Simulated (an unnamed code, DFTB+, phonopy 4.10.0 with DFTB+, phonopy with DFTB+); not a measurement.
# N (P6_3/mmc): a ladder of cost for phonons, part 4 of 6

Aim: how near do cheap force models come to DFT for the phonons of N (P6_3/mmc)?

unnamed code; DFT LDA, scalar-relativistic, plane waves, PAW (first level; the others are named where they enter).

So far, highest frequency (cm⁻¹): step 7 (reference phonons by linear response, LDA) 2381; step 10 (from forces to phonons, DFTB+ GFN1-xTB) 2383.

### 11. Side by side: unnamed-code LDA and DFTB+ GFN1-xTB

Modes are matched by rank at each shared wavevector, so modes of unlike symmetry can be paired where their order differs.

Worked out from the results:

| Property | Result |
| --- | --- |
| root-mean-square difference | 66.42 cm⁻¹ |
| largest difference | 181.6 cm⁻¹ |
| root-mean-square difference on the path | 60.5 cm⁻¹ |
| largest difference on the path | 146.3 cm⁻¹ |

The 12 of 69 modes that differ most. Frequencies side by side:

```
q (reciprocal lattice)  mode  unnamed LDA (cm⁻¹)  DFTB+ GFN1-xTB (cm⁻¹)
                 0 0 0     6              80.36                 -101.2
                 0 0 0     7              80.36                 -101.2
              0 0 -0.5     1             -40.88                 -111.7
              0 0 -0.5     2             -40.88                 -111.7
              0 0 -0.5     3             -40.88                 -111.7
              0 0 -0.5     4             -40.88                 -111.7
            0 0.3333 0     4              24.25                 -99.73
         0 0.3333 -0.5     3              16.01                 -111.5
         0 0.3333 -0.5     4              16.01                 -111.5
       0.3333 0.3333 0     4              48.11                 -98.24
    0.3333 0.3333 -0.5     3              27.72                 -111.2
    0.3333 0.3333 -0.5     4              27.72                 -111.2
```

Lines: unnamed-code LDA. Phonon branches along the path, in cm⁻¹:

```
  point  branch 1  branch 2  branch 3  branch 4  branch 9  branch 10  branch 11  branch 12
      Γ       -69       -69         0         0       106        106       2379       2381
halfway       -81       -71       -32        20       108        112       2378       2379
      M       -90       -80       -37        28       110        116       2378       2378
halfway       -97       -70       -46        39       104        120       2378       2378
      K      -100       -58       -58        48        98        122       2378       2378
halfway       -86       -67       -38        28       106        114       2378       2379
      Γ       -69       -69         0         0       106        106       2379       2381
halfway       -61       -61       -19       -19       101        101       2379       2381
      A       -41       -41       -41       -41        91         91       2380       2380
halfway       -45       -45       -17       -17        97         97       2379       2379
      L       -50       -50        25        25       100        100       2378       2378
halfway       -49       -49        26        26       102        102       2378       2378
      H       -48       -48        28        28       104        104       2378       2378
halfway       -46       -46        -7        -7        98         98       2379       2379
      A       -41       -41       -41       -41        91         91       2380       2380
      L       -50       -50        25        25       100        100       2378       2378
halfway       -79       -64       -10        10       105        109       2378       2378
      M       -90       -80       -37        28       110        116       2378       2378
      H       -48       -48        28        28       104        104       2378       2378
halfway       -87       -43       -43        37        99        115       2378       2378
      K      -100       -58       -58        48        98        122       2378       2378
```

The same for DFTB+ GFN1-xTB:

```
point  branch 1  branch 2  branch 3  branch 4  branch 9  branch 10  branch 11  branch 12
    Γ      -120      -120      -101      -101        46         62       2382       2383
    M      -122      -118      -108       -99        54         55       2383       2383
    K      -123      -113      -113       -98        49         59       2383       2383
    Γ      -120      -120      -101      -101        46         62       2382       2383
    A      -112      -112      -112      -112        43         43       2383       2383
    L      -112      -112      -111      -111        62         62       2383       2383
    H      -112      -112      -111      -111        62         62       2383       2383
    A      -112      -112      -112      -112        43         43       2383       2383
    L      -112      -112      -111      -111        62         62       2383       2383
    M      -122      -118      -108       -99        54         55       2383       2383
    H      -112      -112      -111      -111        62         62       2383       2383
    K      -123      -113      -113       -98        49         59       2383       2383
```

Differences on the mesh leave out the acoustic modes at Γ and count each listed wavevector once.

The largest difference on the solved modes is 181.6 cm⁻¹, 7.6 % of the first level's highest frequency, between 80 and 101i cm⁻¹ as paired by rank.

### 12. Relaxing the cell, DFTB+ GFN1-xTB

A level has its own equilibrium cell, which is sought here; levels that aren't relaxed below take the first one's cell. 

The input, relax.py:

```python
import os
import numpy as np
from ase.io import read, write
from ase.units import Rydberg
from ase.calculators.dftb import Dftb
from ase.constraints import FixSymmetry
from ase.optimize import BFGS
from ase.filters import FrechetCellFilter

def calculator(label):
    return Dftb(label=label, directory=label, kpts={'size': (6, 6, 4), 'gamma': True}, Hamiltonian_='xTB', Hamiltonian_Method='GFN1-xTB', Hamiltonian_SCCTolerance=1e-8, Hamiltonian_MaxSCCIterations=200, Hamiltonian_Filling='Fermi { Temperature [K] = 300 }', Hamiltonian_Mixer='Broyden { MixingParameter = 0.1 }')

atoms = read('POSCAR')
atoms.set_constraint(FixSymmetry(atoms))
atoms.calc = calculator('relax')
opt = BFGS(FrechetCellFilter(atoms), trajectory='relax.traj')
if not opt.run(fmax=0.002, steps=60):
    raise RuntimeError('relaxation not converged')
print('cell', atoms.cell.cellpar().round(4), 'volume per atom', round(atoms.get_volume() / len(atoms), 4))
atoms.set_constraint()
if not os.environ.get('OMPI_COMM_WORLD_RANK', '0').strip('0'):
    write('POSCAR_relaxed', atoms, format='vasp', direct=True, parallel=False)
```

The input, POSCAR:

```
N 
 1.0000000000000000
     3.5186758859388894    0.0000000024785924   -0.0000000000000000
    -1.7593379451159687    3.0472627036674980    0.0000000000000000
    -0.0000000000000000   -0.0000000000000000    6.8485922543431874
 N  
   4
Direct
  0.3333333333333332  0.6666666666666665  0.3298756474261306
  0.3333333333333332  0.6666666666666665  0.1701243525738694
  0.6666666666666665  0.3333333333333333  0.8298756474261305
  0.6666666666666665  0.3333333333333333  0.6701243525738694
```

Command:

```sh
> OMP_NUM_THREADS=2 python relax.py
```

The program printed:

```text
[clock times left out]
Step          Energy          fmax
BFGS:    0     -344.869371        0.642244
BFGS:    1     -344.838981        2.114266
BFGS:    2     -344.872150        0.036718
[...]
BFGS:   18     -344.883039        0.047517
BFGS:   19     -344.883075        0.001948
cell [  3.2411   3.2411   7.0869  90.      90.     120.    ] volume per atom 16.1178
```

The steps of the relaxation:

```
step  energy less that of the first step (eV)  largest force (eV/Å)  volume (Å³)
   1                                   0.0000                0.6422        73.43
   2                                   0.0304                2.1117        73.51
   3                                  -0.0028                0.0367        73.43
   4                                  -0.0028                0.0032        73.42
   5                                  -0.0029                0.0428        73.36
   6                                  -0.0031                0.1299        73.14
   7                                  -0.0036                0.2489        72.57
   8                                  -0.0047                0.4177        71.09
   9                                  -0.0068                0.5592        68.21
  10                                  -0.0089                0.4915        65.08
  11                                  -0.0103                0.2156        64.00
  12                                  -0.0107                0.0026        64.37
  13                                  -0.0107                0.0110        64.38
  14                                  -0.0109                0.1027        64.51
  15                                  -0.0112                0.1868        64.60
  16                                  -0.0121                0.2835        64.67
  17                                  -0.0133                0.2428        64.70
  18                                  -0.0136                0.0871        64.84
  19                                  -0.0137                0.0457        64.76
  20                                  -0.0137                0.0019        64.47
```

```
conventional cell, symmetrised  before  after   change
                         a (Å)   3.519  3.241   -7.9 %
                         b (Å)   3.519  3.241   -7.9 %
                         c (Å)   6.849  7.087   +3.5 %
              volume (Å³/atom)   18.36  16.12  -12.2 %
```

The atoms that moved most (Å, as changes of fractional coordinates times the final cell):

```
atom     dx     dy      dz  length
  N1  0.000  0.000  -0.017   0.017
  N2  0.000  0.000   0.017   0.017
  N4  0.000  0.000   0.017   0.017
  N3  0.000  0.000  -0.017   0.017
```

The relaxed structure:

```cif
data_structure
_symmetry_space_group_name_H-M 'P 1'
_symmetry_Int_Tables_number 1
_cell_length_a 3.2411
_cell_length_b 3.2411
_cell_length_c 7.0869
_cell_angle_alpha 90.000
_cell_angle_beta 90.000
_cell_angle_gamma 120.000
_cell_volume 64.47
loop_
_atom_site_label
_atom_site_type_symbol
_atom_site_fract_x
_atom_site_fract_y
_atom_site_fract_z
_atom_site_occupancy
N1 N 0.33333 0.66667 0.32749 1
N2 N 0.33333 0.66667 0.17251 1
N3 N 0.66667 0.33333 0.82749 1
N4 N 0.66667 0.33333 0.67251 1
```

Numbers from this step:

| Item | Value |
| --- | --- |
| volume per atom | 16.12 Å³ |

Its volume is 12.2 % below that of the first level.

### 13. Forces on displaced supercells, DFTB+ GFN1-xTB (own cell)

The input, forces.py:

```python
import os
import numpy as np
from ase.io import read, write
from ase.units import Rydberg
from ase.calculators.dftb import Dftb
from glob import glob

def calculator(label):
    return Dftb(label=label, directory=label, kpts={'size': (2, 2, 2), 'gamma': True}, Hamiltonian_='xTB', Hamiltonian_Method='GFN1-xTB', Hamiltonian_SCCTolerance=1e-8, Hamiltonian_MaxSCCIterations=200, Hamiltonian_Filling='Fermi { Temperature [K] = 300 }', Hamiltonian_Mixer='Broyden { MixingParameter = 0.1 }')

forces = []
for name in sorted(glob('POSCAR-*')):
    atoms = read(name, format='vasp')
    atoms.calc = calculator(name.replace('POSCAR', 'disp'))
    forces.append(atoms.get_forces())
    print(name, 'energy', round(atoms.get_potential_energy(), 6), 'eV  largest force', round(float(abs(forces[-1]).max()), 5), 'eV/A', flush=True)
np.save('forces.npy', np.array(forces))
```

The input, POSCAR:

```
N 
 1.0000000000000000
     3.2410718494850634    0.0000000000000000    0.0000000000000000
    -1.6205359247425317    2.8068505571446791    0.0000000000000000
     0.0000000000000000    0.0000000000000000    7.0869128999999997
 N  
   4
Direct
  0.3333333333333333  0.6666666666666666  0.3274907000000000
  0.3333333333333333  0.6666666666666666  0.1725093000000000
  0.6666666666666665  0.3333333333333333  0.8274907000000000
  0.6666666666666665  0.3333333333333333  0.6725093000000000
```

The input, displace.py:

```python
import phonopy
from phonopy.interface.calculator import read_crystal_structure, write_supercells_with_displacements
cell, info = read_crystal_structure('POSCAR', interface_mode='vasp')
ph = phonopy.Phonopy(cell, supercell_matrix=[3, 3, 2], primitive_matrix='P')
ph.generate_displacements(distance=0.03)
write_supercells_with_displacements('vasp', ph.supercell, ph.supercells_with_displacements)
ph.save('phonopy_disp.yaml')
print(len(ph.supercells_with_displacements), 'displaced supercells of', len(ph.supercell), 'atoms')
```

Command:

```sh
> python displace.py
> OMP_NUM_THREADS=2 python forces.py
```

The program printed:

```text
POSCAR-001 energy -6207.853096 eV  largest force 3.29022 eV/A
POSCAR-002 energy -6207.848191 eV  largest force 3.95472 eV/A
```

The largest force components lie between 3.3 and 4.0 eV/Å.

### 14. Force constants by phonopy, DFTB+ GFN1-xTB (own cell)

The input, phonons.py:

```python
import numpy as np
import phonopy

ph = phonopy.load('phonopy_disp.yaml', produce_fc=False, is_nac=False)
f = np.load('forces.npy')
ph.forces = f - f.mean(axis=1, keepdims=True)
ph.produce_force_constants()
ph.symmetrize_force_constants()
ph.run_mesh([3, 3, 2], is_gamma_center=True)
m = ph.get_mesh_dict()
for q, w, x in zip(m['qpoints'], m['weights'], m['frequencies']):
    print('q', np.round(q, 4), 'weight', w, 'THz', np.round(x, 3))
ph.run_mesh([15, 15, 15], is_gamma_center=True)
ph.run_thermal_properties(temperatures=[100, 300], cutoff_frequency=0.05)
for t, F, S, C in zip(*ph.thermal_properties.thermal_properties):
    print(f'T {t:.0f} K  F {F:.3f} kJ/mol  S {S:.3f} J/K/mol  Cv {C:.3f} J/K/mol')
```

Command:

```sh
> python phonons.py
```

The program printed:

```text
<dir> DeprecationWarning: get_mesh_dict() is deprecated. Use the mesh property to access the Mesh result object; its qpoints, weights, frequencies, eigenvectors, and group_velocities attributes replace the dict keys.
  m = ph.get_mesh_dict()
q [0. 0. 0.] weight 1 THz [-3.718 -3.718 -3.189 -3.189 -0.    -0.     0.     1.352  1.352  2.153
 71.457 71.483]
q [0.3333 0.     0.    ] weight 6 THz [-3.788 -3.716 -3.353 -3.162  0.95   1.084  1.759  1.99   1.993  2.32
 71.462 71.476]
q [0.3333 0.3333 0.    ] weight 2 THz [-3.849 -3.57  -3.57  -3.122  1.633  1.633  1.857  2.156  2.156  2.428
 71.469 71.469]
q [ 0.   0.  -0.5] weight 1 THz [-3.482 -3.482 -3.482 -3.482  1.02   1.02   1.02   1.02   1.496  1.496
 71.47  71.47 ]
q [ 0.3333  0.     -0.5   ] weight 6 THz [-3.512 -3.512 -3.5   -3.5    1.257  1.257  1.471  1.471  2.32   2.32
 71.469 71.469]
q [ 0.3333  0.3333 -0.5   ] weight 2 THz [-3.531 -3.531 -3.501 -3.501  1.078  1.078  2.204  2.204  2.38   2.38
 71.469 71.469]
T 100 K  F 27.292 kJ/mol  S 65.045 J/K/mol  Cv 47.067 J/K/mol
T 300 K  F 8.010 kJ/mol  S 118.570 J/K/mol  Cv 49.578 J/K/mol
```

Worked out from the results:

- lowest frequency on the path: -128.4 cm⁻¹
- highest optical zone-centre mode (no LO-TO term): 2384 cm⁻¹
- lowest optical zone-centre mode: -124.0 cm⁻¹
- lowest mode on the q mesh (acoustic ones at the zone centre apart): -128.4 cm⁻¹

No LO-TO term; unit eigenvectors of the mass-weighted matrix. Modes at Γ (negative means imaginary):

```
mode  frequency (cm⁻¹)
   1            -124.0
   2            -124.0
   3            -106.4
   4            -106.4
   5               0.0
   6               0.0
   7               0.0
   8              45.1
   9              45.1
  10              71.8
  11            2383.6
  12            2384.4
```

Frequencies (cm⁻¹) at each irreducible wavevector; negative means imaginary. Frequencies by wavevector:

```
     q (fractions)  star  mode 1  mode 2  mode 3  mode 4  mode 10  mode 11  mode 12
             0 0 0     1    -124    -124  -106.4  -106.4    71.82     2384     2384
        0.3333 0 0     6  -126.4    -124  -111.8  -105.5    77.38     2384     2384
   0.3333 0.3333 0     2  -128.4  -119.1  -119.1  -104.1    80.97     2384     2384
          0 0 -0.5     1  -116.2  -116.2  -116.2  -116.2     49.9     2384     2384
     0.3333 0 -0.5     6  -117.2  -117.2  -116.8  -116.8    77.38     2384     2384
0.3333 0.3333 -0.5     2  -117.8  -117.8  -116.8  -116.8    79.39     2384     2384
```

Phonopy, no LO-TO term. Phonon branches along the path, in cm⁻¹:

```
    point  branch 1  branch 2  branch 3  branch 4  branch 9  branch 10  branch 11  branch 12
        Γ      -124      -124      -106      -106        45         72       2384       2384
  halfway      -126      -124      -110      -106        69         69       2384       2384
        M      -127      -124      -114      -105        78         84       2384       2384
  halfway      -128      -122      -116      -105        76         83       2384       2384
        K      -128      -119      -119      -104        72         81       2384       2384
  halfway      -126      -124      -111      -105        68         70       2384       2384
        Γ      -124      -124      -106      -106        45         72       2384       2384
  halfway      -122      -122      -110      -110        42         66       2384       2384
        A      -116      -116      -116      -116        50         50       2384       2384
  halfway      -117      -117      -117      -117        68         68       2384       2384
        L      -118      -118      -117      -117        86         86       2384       2384
  halfway      -118      -118      -117      -117        84         84       2384       2384
        H      -118      -118      -117      -117        79         79       2384       2384
  halfway      -117      -117      -117      -117        71         71       2384       2384
        A      -116      -116      -116      -116        50         50       2384       2384
jump to L      -118      -118      -117      -117        86         86       2384       2384
  halfway      -124      -121      -114      -109        82         86       2384       2384
        M      -127      -124      -114      -105        78         84       2384       2384
jump to H      -118      -118      -117      -117        79         79       2384       2384
  halfway      -126      -118      -118      -109        76         79       2384       2384
        K      -128      -119      -119      -104        72         81       2384       2384
```

The thermal lines of the log leave the imaginary modes out and are not taken as results.

The highest mode goes from 2381 cm⁻¹ in the first level to 2384 cm⁻¹, in a cell 12.2 % smaller, which alone would push it that way.

### 15. Side by side: unnamed-code LDA and DFTB+ GFN1-xTB (own cell)

Modes are paired by rank here, not by symmetry.

Numbers from this step:

- root-mean-square difference: 65.32 cm⁻¹
- largest difference: 186.7 cm⁻¹
- root-mean-square difference on the path: 58.6 cm⁻¹
- largest difference on the path: 152.2 cm⁻¹

The 12 of 69 modes that differ most. Frequencies side by side:

```
q (reciprocal lattice)  mode  unnamed LDA (cm⁻¹)  DFTB+ GFN1-xTB (own cell) (cm⁻¹)
                 0 0 0     6              80.36                            -106.4
                 0 0 0     7              80.36                            -106.4
              0 0 -0.5     1             -40.88                            -116.2
              0 0 -0.5     2             -40.88                            -116.2
              0 0 -0.5     3             -40.88                            -116.2
            0 0.3333 0     3             -35.43                            -111.8
            0 0.3333 0     4              24.25                            -105.5
         0 0.3333 -0.5     3              16.01                            -116.8
         0 0.3333 -0.5     4              16.01                            -116.8
       0.3333 0.3333 0     4              48.11                            -104.1
    0.3333 0.3333 -0.5     3              27.72                            -116.8
    0.3333 0.3333 -0.5     4              27.72                            -116.8
```

Lines: unnamed-code LDA. The phonon branches at the labelled points (cm⁻¹):

(Unchanged from step 11.)

The same for DFTB+ GFN1-xTB (own cell):

```
point  branch 1  branch 2  branch 3  branch 4  branch 9  branch 10  branch 11  branch 12
    Γ      -124      -124      -106      -106        45         72       2384       2384
    M      -127      -124      -114      -105        78         84       2384       2384
    K      -128      -119      -119      -104        72         81       2384       2384
    Γ      -124      -124      -106      -106        45         72       2384       2384
    A      -116      -116      -116      -116        50         50       2384       2384
    L      -118      -118      -117      -117        86         86       2384       2384
    H      -118      -118      -117      -117        79         79       2384       2384
    A      -116      -116      -116      -116        50         50       2384       2384
    L      -118      -118      -117      -117        86         86       2384       2384
    M      -127      -124      -114      -105        78         84       2384       2384
    H      -118      -118      -117      -117        79         79       2384       2384
    K      -128      -119      -119      -104        72         81       2384       2384
```

Differences on the mesh leave out the acoustic modes at Γ and count each listed wavevector once.

The largest difference on the solved modes is 186.7 cm⁻¹, 7.8 % of the first level's highest frequency, between 80 and 106i cm⁻¹ as paired by rank.

(Part 4 of 6 ends here.)

[Host names and launcher messages were left out of these logs when they were recorded.]

[Logs are printed without paths, hosts, clocks, repeated set-up lines and the standing remarks that a program may print on its own settings, such as how far it seeks lower states.]

[Hosts, paths, dates, database ids (printed as entryN), source tags and the programs' standing remarks are cut or masked in the printed files.]
